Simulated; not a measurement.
# Preparing MgF2 (P4_2/mnm) as a host crystal, part 3 of 3

Aim: the runs on the perfect crystal MgF2 (P4_2/mnm) that a defect calculation needs first.

Plane-wave PAW DFT, PBEsol; single point of the host's primitive cell on a dense mesh; PAW set soft_1 (the session's first sound run).

So far: Set-up; Primitive cell on a dense mesh; Self-consistent run; Defect free supercell relaxed from its symmetric sites.

## (5) Defect free supercell relaxed from displaced atoms

This step: plane-wave PAW DFT, PBEsol; relaxation of the defect-free supercell from random displacements, a test of the host's stability; PAW set soft_1.

pristine.rattled/input.yaml reads:

```yaml
crystal:
  lattice:
    - [9.5570993467, 0.0, 0.0]
    - [0.0, 9.5570993467, 0.0]
    - [0.0, 0.0, 9.4666512577]
  atoms:
    - { symbol: Mg, position: [0.25, 0.25, 0.1666666667] }
    - { symbol: Mg, position: [0.0, 0.0, 0.0] }
    - { symbol: F, position: [0.3482686924, 0.3482686924, 0.0] }
    - { symbol: F, position: [0.4017313076, 0.0982686924, 0.1666666667] }
    - { symbol: F, position: [0.1517313076, 0.1517313076, 0.0] }
    - { symbol: F, position: [0.0982686924, 0.4017313076, 0.1666666667] }
    - { symbol: Mg, position: [0.25, 0.25, 0.5] }
    - { symbol: Mg, position: [0.0, 0.0, 0.3333333333] }
    - { symbol: F, position: [0.3482686924, 0.3482686924, 0.3333333333] }
    - { symbol: F, position: [0.4017313076, 0.0982686924, 0.5] }
    - { symbol: F, position: [0.1517313076, 0.1517313076, 0.3333333333] }
    - { symbol: F, position: [0.0982686924, 0.4017313076, 0.5] }
    - { symbol: Mg, position: [0.25, 0.25, 0.8333333333] }
    - { symbol: Mg, position: [0.0, 0.0, 0.6666666667] }
    - { symbol: F, position: [0.3482686924, 0.3482686924, 0.6666666667] }
    - { symbol: F, position: [0.4017313076, 0.0982686924, 0.8333333333] }
    - { symbol: F, position: [0.1517313076, 0.1517313076, 0.6666666667] }
    - { symbol: F, position: [0.0982686924, 0.4017313076, 0.8333333333] }
    - { symbol: Mg, position: [0.25, 0.75, 0.1666666667] }
    - { symbol: Mg, position: [0.0, 0.5, 0.0] }
    - { symbol: F, position: [0.3482686924, 0.8482686924, 0.0] }
    - { symbol: F, position: [0.4017313076, 0.5982686924, 0.1666666667] }
    - { symbol: F, position: [0.1517313076, 0.6517313076, 0.0] }
    - { symbol: F, position: [0.0982686924, 0.9017313076, 0.1666666667] }
    - { symbol: Mg, position: [0.25, 0.75, 0.5] }
    - { symbol: Mg, position: [0.0, 0.5, 0.3333333333] }
    - { symbol: F, position: [0.3482686924, 0.8482686924, 0.3333333333] }
    - { symbol: F, position: [0.4017313076, 0.5982686924, 0.5] }
    - { symbol: F, position: [0.1517313076, 0.6517313076, 0.3333333333] }
    - { symbol: F, position: [0.0982686924, 0.9017313076, 0.5] }
    - { symbol: Mg, position: [0.25, 0.75, 0.8333333333] }
    - { symbol: Mg, position: [0.0, 0.5, 0.6666666667] }
    - { symbol: F, position: [0.3482686924, 0.8482686924, 0.6666666667] }
    - { symbol: F, position: [0.4017313076, 0.5982686924, 0.8333333333] }
    - { symbol: F, position: [0.1517313076, 0.6517313076, 0.6666666667] }
    - { symbol: F, position: [0.0982686924, 0.9017313076, 0.8333333333] }
    - { symbol: Mg, position: [0.75, 0.25, 0.1666666667] }
    - { symbol: Mg, position: [0.5, 0.0, 0.0] }
    - { symbol: F, position: [0.8482686924, 0.3482686924, 0.0] }
    - { symbol: F, position: [0.9017313076, 0.0982686924, 0.1666666667] }
    - { symbol: F, position: [0.6517313076, 0.1517313076, 0.0] }
    - { symbol: F, position: [0.5982686924, 0.4017313076, 0.1666666667] }
    - { symbol: Mg, position: [0.75, 0.25, 0.5] }
    - { symbol: Mg, position: [0.5, 0.0, 0.3333333333] }
    - { symbol: F, position: [0.8482686924, 0.3482686924, 0.3333333333] }
    - { symbol: F, position: [0.9017313076, 0.0982686924, 0.5] }
    - { symbol: F, position: [0.6517313076, 0.1517313076, 0.3333333333] }
    - { symbol: F, position: [0.5982686924, 0.4017313076, 0.5] }
    - { symbol: Mg, position: [0.75, 0.25, 0.8333333333] }
    - { symbol: Mg, position: [0.5, 0.0, 0.6666666667] }
    - { symbol: F, position: [0.8482686924, 0.3482686924, 0.6666666667] }
    - { symbol: F, position: [0.9017313076, 0.0982686924, 0.8333333333] }
    - { symbol: F, position: [0.6517313076, 0.1517313076, 0.6666666667] }
    - { symbol: F, position: [0.5982686924, 0.4017313076, 0.8333333333] }
    - { symbol: Mg, position: [0.75, 0.75, 0.1666666667] }
    - { symbol: Mg, position: [0.5, 0.5, 0.0] }
    - { symbol: F, position: [0.8482686924, 0.8482686924, 0.0] }
    - { symbol: F, position: [0.9017313076, 0.5982686924, 0.1666666667] }
    - { symbol: F, position: [0.6517313076, 0.6517313076, 0.0] }
    - { symbol: F, position: [0.5982686924, 0.9017313076, 0.1666666667] }
    - { symbol: Mg, position: [0.75, 0.75, 0.5] }
    - { symbol: Mg, position: [0.5, 0.5, 0.3333333333] }
    - { symbol: F, position: [0.8482686924, 0.8482686924, 0.3333333333] }
    - { symbol: F, position: [0.9017313076, 0.5982686924, 0.5] }
    - { symbol: F, position: [0.6517313076, 0.6517313076, 0.3333333333] }
    - { symbol: F, position: [0.5982686924, 0.9017313076, 0.5] }
    - { symbol: Mg, position: [0.75, 0.75, 0.8333333333] }
    - { symbol: Mg, position: [0.5, 0.5, 0.6666666667] }
    - { symbol: F, position: [0.8482686924, 0.8482686924, 0.6666666667] }
    - { symbol: F, position: [0.9017313076, 0.5982686924, 0.8333333333] }
    - { symbol: F, position: [0.6517313076, 0.6517313076, 0.6666666667] }
    - { symbol: F, position: [0.5982686924, 0.9017313076, 0.8333333333] }
basis:
  ecutwfc: 420
  xc_grid: 2
hamiltonian:
  xc: pbesol
  pseudopotentials: { kind: paw, paw: { folder: soft_1 }, xc_functional: pbe }
kpoints:
  mp_grid: { grid: [1, 1, 1], shift: [0.25, 0.25, 0.25] }
scf:
  occupations: { method: fermi_dirac, width: 0.01 }
  max_iter: 80
output:
  forces: true
relax:
  f_tol: 0.01
  max_steps: 120
  random_displacement: { amplitude: 0.08, seed: 4531 }
checkpoint:
  write: "../pristine.rattled.run"
  compress: false
  write_wavefunctions: false
  write_every: 100000
```

Run with:

```sh
dft run input.yaml --threads 4 --pin off --max-ram 7536MiB --backend cpu --events-out ev --progress --plain --runs-dir out
```

Numbers of over 12 decimals in the logs are rounded to 6 here.

Log:

```text
[...]
Crystal: 72 atoms, lattice volume = 864.666 Å³
Basis set: ecut = 420 eV, 16959 PW (Γ), exchange–correlation on 128×128×128 points (8 copies of the dense FFT grid, shifted against one another)
Bands: 360, of which v1, the nominal top of the filled ones, is band 288 counted from 1 (287 counted from 0)
Symmetry: 1 space group operations
k-points: 1
[...]
SCF iter   1: F=—  HF=-84452.801912 eV  |F-HF|=—  |Δ(HF+E_count)|=         —  Δρ=1.16e-1  dr2=7.58e1  ethr=3.10e-3  ⟨swp⟩=6.0  Hψ=1539  notcnv=0  defer=16
[...]
SCF iter   9: F=-84427.173499 eV  HF=-84427.173499 eV  |F-HF|=4.90e-8  |Δ(HF+E_count)|=   1.36e-6  Δρ=1.97e-5  dr2=2.01e-6  ethr=4.34e-10  ⟨swp⟩=4.0  Hψ=1132  notcnv=0
SCF 1 converged in 9 iterations: F = -84427.173499 eV  dr2 = 2.01e-6
[...]
relax step   1: F+E_penalty+E_count = -84427.17349910 eV  Δ(F+E_penalty+E_count) = +0.000e0 eV  max|allowed force component| = 1.388e0 eV/Å  Δτ_max = 0.0000 Å  (9 SCF iters, dr2 threshold 2.50e-6 eV, accepted)
[...]
relax step   2: F+E_penalty+E_count = -84428.16397582 eV  Δ(F+E_penalty+E_count) = -9.905e-1 eV  max|allowed force component| = 8.056e-1 eV/Å  Δτ_max = 0.0725 Å  (6 SCF iters, dr2 threshold 1.00e-4 eV, accepted)
relax step   3: F+E_penalty+E_count = -84429.00086082 eV  Δ(F+E_penalty+E_count) = -8.369e-1 eV  max|allowed force component| = 1.025e-2 eV/Å  Δτ_max = 0.0804 Å  (6 SCF iters, dr2 threshold 4.06e-5 eV, accepted)
relax step   4: F+E_penalty+E_count = -84429.00086675 eV  Δ(F+E_penalty+E_count) = -5.930e-6 eV  max|allowed force component| = 1.038e-2 eV/Å  Δτ_max = 0.0000 Å  (4 SCF iters, accepted)
SCF iter   1: F=—  HF=-84428.998507 eV  |F-HF|=—  |Δ(HF+E_count)|=         —  Δρ=3.62e-4  dr2=4.77e-4  ethr=1.23e-6  ⟨swp⟩=4.0  Hψ=591  notcnv=0  defer=68
[...]
SCF iter   5: F=-84429.001148 eV  HF=-84429.001148 eV  |F-HF|=7.41e-9  |Δ(HF+E_count)|=   6.62e-8  Δρ=2.07e-6  dr2=2.46e-8  ethr=1.74e-11  ⟨swp⟩=2.0  Hψ=1136  notcnv=0
SCF 5 converged in 5 iterations: F = -84429.001148 eV  dr2 = 2.46e-8
relax step   5: F+E_penalty+E_count = -84429.00114801 eV  Δ(F+E_penalty+E_count) = -2.813e-4 eV  max|allowed force component| = 3.010e-4 eV/Å  Δτ_max = 0.0025 Å  (5 SCF iters, accepted)
SCF converged after 5 iterations
Free energy (F): -84429.001148 eV
[...]
Internal energy: -84429.001148 eV  (E = F + TS)
E sigma→0 (E₀):  -84429.001148 eV
Fermi energy:    4.797303 eV
[...]
--- Forces (eV/Å), atoms counted from 1 ---
  atom   1  Mg    -0.00005502     0.00008036     0.00008724
  atom   2  Mg    -0.00026533     0.00018073    -0.00012345
  atom   3  F      0.00005910     0.00001391     0.00010804
  atom   4  F      0.00008577    -0.00005534    -0.00007720
  atom   5  F     -0.00002056     0.00008764    -0.00007198
  atom   6  F      0.00000995     0.00016640     0.00003805
  atom   7  Mg     0.00011269    -0.00001752    -0.00000196
  atom   8  Mg    -0.00018274     0.00030317    -0.00005846
  atom   9  F      0.00007800    -0.00020833     0.00003211
  atom  10  F     -0.00002279    -0.00019919    -0.00002629
  atom  11  F     -0.00000806     0.00010170    -0.00018290
  atom  12  F      0.00003262    -0.00000355    -0.00018242
  atom  13  Mg     0.00004013    -0.00013149    -0.00006328
  atom  14  Mg    -0.00008913     0.00004413    -0.00013762
  atom  15  F     -0.00004820    -0.00012443     0.00000476
  atom  16  F     -0.00000309    -0.00001022     0.00000177
  atom  17  F      0.00000810     0.00007189    -0.00019321
  atom  18  F     -0.00002423    -0.00006127     0.00011869
  atom  19  Mg    -0.00010742     0.00018752     0.00008708
  atom  20  Mg     0.00005805    -0.00008820    -0.00006518
  atom  21  F     -0.00010754    -0.00012856    -0.00003354
  atom  22  F     -0.00001662    -0.00004022     0.00008217
  atom  23  F     -0.00019458     0.00012887    -0.00001520
  atom  24  F      0.00002819     0.00011070    -0.00006368
  atom  25  Mg    -0.00012430    -0.00011400    -0.00005635
  atom  26  Mg     0.00001220     0.00004034    -0.00007126
  atom  27  F     -0.00020380    -0.00011119     0.00001159
  atom  28  F      0.00015873    -0.00003311     0.00006464
  atom  29  F     -0.00004643     0.00005344    -0.00009259
  atom  30  F      0.00000435     0.00005926    -0.00019276
  atom  31  Mg    -0.00017451    -0.00002073    -0.00008828
  atom  32  Mg     0.00009878    -0.00016857    -0.00008667
  atom  33  F     -0.00020454    -0.00002003     0.00005164
  atom  34  F     -0.00005945    -0.00015685     0.00012997
  atom  35  F      0.00006986    -0.00007634    -0.00006270
  atom  36  F     -0.00012404    -0.00007730    -0.00004877
  atom  37  Mg    -0.00007771     0.00017430     0.00014530
  atom  38  Mg     0.00021001     0.00008180     0.00001494
  atom  39  F      0.00006104    -0.00006176     0.00005331
  atom  40  F     -0.00001662     0.00006381    -0.00009808
[...]
atom  61  Mg     0.00003448     0.00002708     0.00004419
  atom  62  Mg    -0.00000847     0.00014447     0.00011874
  atom  63  F     -0.00007450     0.00008584    -0.00011114
  atom  64  F      0.00016655     0.00012802     0.00004894
  atom  65  F      0.00015162    -0.00001804     0.00014137
  atom  66  F     -0.00004243    -0.00000016     0.00010934
  atom  67  Mg     0.00006653     0.00001079    -0.00010192
  atom  68  Mg     0.00014006    -0.00011749     0.00007520
  atom  69  F     -0.00009844     0.00008230    -0.00008010
  atom  70  F      0.00011972    -0.00006099    -0.00014989
  atom  71  F      0.00016279    -0.00004142     0.00015044
  atom  72  F     -0.00001677     0.00007529    -0.00008598
  max |Σ_I F_I| component: 1.54e-4 eV/Å
--- Relaxed structure (5 steps of the walk, 5 accepted, 0 SCFs on fresh bases) ---
  F+E_penalty+E_count = -84429.00114801 eV   max|allowed force component| = 3.010e-4 eV/Å
  atoms:
    - { symbol: Mg, position: [0.250083, 0.250428, 0.166324] }
    - { symbol: Mg, position: [9.260598683985473e-5, 0.000424, -0.000335] }
    - { symbol: F, position: [0.347209, 0.347565, -0.000348] }
    - { symbol: F, position: [0.402952, 0.097567, 0.166325] }
    - { symbol: F, position: [0.152957, 0.153295, -0.000340] }
    - { symbol: F, position: [0.097212, 0.403291, 0.166323] }
    - { symbol: Mg, position: [0.250079, 0.250434, 0.499659] }
    - { symbol: Mg, position: [9.050787484281212e-5, 0.000418, 0.332999] }
    - { symbol: F, position: [0.347203, 0.347571, 0.332988] }
    - { symbol: F, position: [0.402957, 0.097574, 0.499655] }
    - { symbol: F, position: [0.152955, 0.153292, 0.332997] }
    - { symbol: F, position: [0.097211, 0.403300, 0.499666] }
    - { symbol: Mg, position: [0.250080, 0.250436, 0.832991] }
    - { symbol: Mg, position: [8.514019099900278e-5, 0.000429, 0.666334] }
    - { symbol: F, position: [0.347211, 0.347570, 0.666323] }
    - { symbol: F, position: [0.402953, 0.097568, 0.832988] }
    - { symbol: F, position: [0.152954, 0.153299, 0.666329] }
    - { symbol: F, position: [0.097213, 0.403304, 0.832988] }
    - { symbol: Mg, position: [0.250092, 0.750423, 0.166324] }
    - { symbol: Mg, position: [8.477165354245894e-5, 0.500434, -0.000341] }
    - { symbol: F, position: [0.347220, 0.847566, -0.000339] }
    - { symbol: F, position: [0.402956, 0.597562, 0.166312] }
    - { symbol: F, position: [0.152966, 0.653292, -0.000345] }
    - { symbol: F, position: [0.097221, 0.903287, 0.166331] }
    - { symbol: Mg, position: [0.250091, 0.750434, 0.499659] }
    - { symbol: Mg, position: [8.628398871351949e-5, 0.500428, 0.332993] }
    - { symbol: F, position: [0.347223, 0.847563, 0.332991] }
    - { symbol: F, position: [0.402949, 0.597563, 0.499647] }
    - { symbol: F, position: [0.152960, 0.653295, 0.332993] }
    - { symbol: F, position: [0.097220, 0.903295, 0.499669] }
    - { symbol: Mg, position: [0.250094, 0.750435, 0.832991] }
    - { symbol: Mg, position: [7.803476905641006e-5, 0.500442, 0.666327] }
    - { symbol: F, position: [0.347227, 0.847564, 0.666322] }
    - { symbol: F, position: [0.402958, 0.597572, 0.832980] }
    - { symbol: F, position: [0.152952, 0.653308, 0.666326] }
    - { symbol: F, position: [0.097227, 0.903302, 0.832997] }
    - { symbol: Mg, position: [0.750089, 0.250423, 0.166316] }
    - { symbol: Mg, position: [0.500082, 0.000434, -0.000345] }
    - { symbol: F, position: [0.847213, 0.347566, -0.000345] }
    - { symbol: F, position: [0.902958, 0.097554, 0.166330] }
    - { symbol: F, position: [0.652954, 0.153301, -0.000351] }
    - { symbol: F, position: [0.597209, 0.403286, 0.166310] }
    - { symbol: Mg, position: [0.750085, 0.250431, 0.499650] }
    - { symbol: Mg, position: [0.500087, 0.000432, 0.332987] }
    - { symbol: F, position: [0.847215, 0.347563, 0.332985] }
    - { symbol: F, position: [0.902953, 0.097558, 0.499663] }
    - { symbol: F, position: [0.652958, 0.153296, 0.332982] }
    - { symbol: F, position: [0.597211, 0.403295, 0.499641] }
    - { symbol: Mg, position: [0.750082, 0.250437, 0.832986] }
    - { symbol: Mg, position: [0.500086, 0.000439, 0.666320] }
    - { symbol: F, position: [0.847208, 0.347573, 0.666322] }
    - { symbol: F, position: [0.902955, 0.097566, 0.832998] }
    - { symbol: F, position: [0.652956, 0.153304, 0.666317] }
    - { symbol: F, position: [0.597212, 0.403301, 0.832976] }
    - { symbol: Mg, position: [0.750087, 0.750427, 0.166320] }
    - { symbol: Mg, position: [0.500082, 0.500428, -0.000356] }
    - { symbol: F, position: [0.847223, 0.847556, -0.000341] }
    - { symbol: F, position: [0.902958, 0.597564, 0.166327] }
    - { symbol: F, position: [0.652956, 0.653295, -0.000348] }
    - { symbol: F, position: [0.597219, 0.903301, 0.166317] }
    - { symbol: Mg, position: [0.750080, 0.750430, 0.499653] }
    - { symbol: Mg, position: [0.500083, 0.500425, 0.332977] }
    - { symbol: F, position: [0.847220, 0.847553, 0.332995] }
    - { symbol: F, position: [0.902944, 0.597559, 0.499655] }
    - { symbol: F, position: [0.652946, 0.653300, 0.332978] }
    - { symbol: F, position: [0.597220, 0.903304, 0.499652] }
    - { symbol: Mg, position: [0.750079, 0.750431, 0.832990] }
    - { symbol: Mg, position: [0.500080, 0.500435, 0.666310] }
    - { symbol: F, position: [0.847219, 0.847556, 0.666329] }
    - { symbol: F, position: [0.902947, 0.597567, 0.832996] }
    - { symbol: F, position: [0.652946, 0.653304, 0.666312] }
    - { symbol: F, position: [0.597216, 0.903300, 0.832990] }
```

Wall time 63 s (4 threads of Arm Neoverse V1, shared host); peak memory 1.7 GiB; 4 min of CPU time.

The steps of the relaxation:

```tsv
step	energy less that of the first step (eV)	largest force component (eV/Å)
1	0.0000	1.3881
2	-0.9905	0.8056
3	-1.8274	0.0103
4	-1.8274	0.0104
5	-1.8276	0.0003
```

The atoms that moved most (Å, from the sites as typed, ahead of the random displacement, the mean shift of all atoms taken out):

```tsv
atom	dx	dy	dz	length
F40	0.011	-0.011	0.000	0.015
F18	-0.011	0.011	0.000	0.015
F35	0.011	0.011	0.000	0.015
F53	0.011	0.011	0.000	0.015
F12	-0.011	0.011	0.000	0.015
F23	0.011	0.011	0.000	0.015
F54	-0.011	0.011	0.000	0.015
F9	-0.011	-0.011	0.000	0.015
```

The relaxation ends 25 meV an atom lower than the displaced start, with a largest force component of 3.0e-4 eV/Å.

## (6) Summary of results

```yaml
supercell_relaxed_in_its_symmetry_less_the_displaced_and_relaxed_one: 0.000 eV
energy_an_atom_at_one_point_at_less_that_on_the_dense_mesh: 0.000 eV
```

In words: Step 4: First to last step the energy falls by 0.043 eV; the largest move, 0.016 Å, is that of F22 and 47 other atoms alike. Step 5: The energy fell by 1.828 eV from the randomly displaced start; against the sites as typed, F40 ends farthest off, by 0.02 Å, once the mean shift is taken out. The displaced cell ends within 0.01 eV of the symmetric one relaxed in its symmetry, so no lower structure shows in this supercell. All at zero temperature.

[Logs are printed without paths, hosts, clocks, repeated set-up lines and the standing remarks that a program may print on its own settings, such as how far it seeks lower states.]

[Hosts, paths, dates, database ids (printed as entryN), source tags and the programs' standing remarks are cut or masked in the printed files.]

[Runs of the host that timed out are not shown.]

[For some hosts the program warned that the k-mesh of the response run may be too coarse for force constants and the static dielectric constant; such warnings are not always shown.]
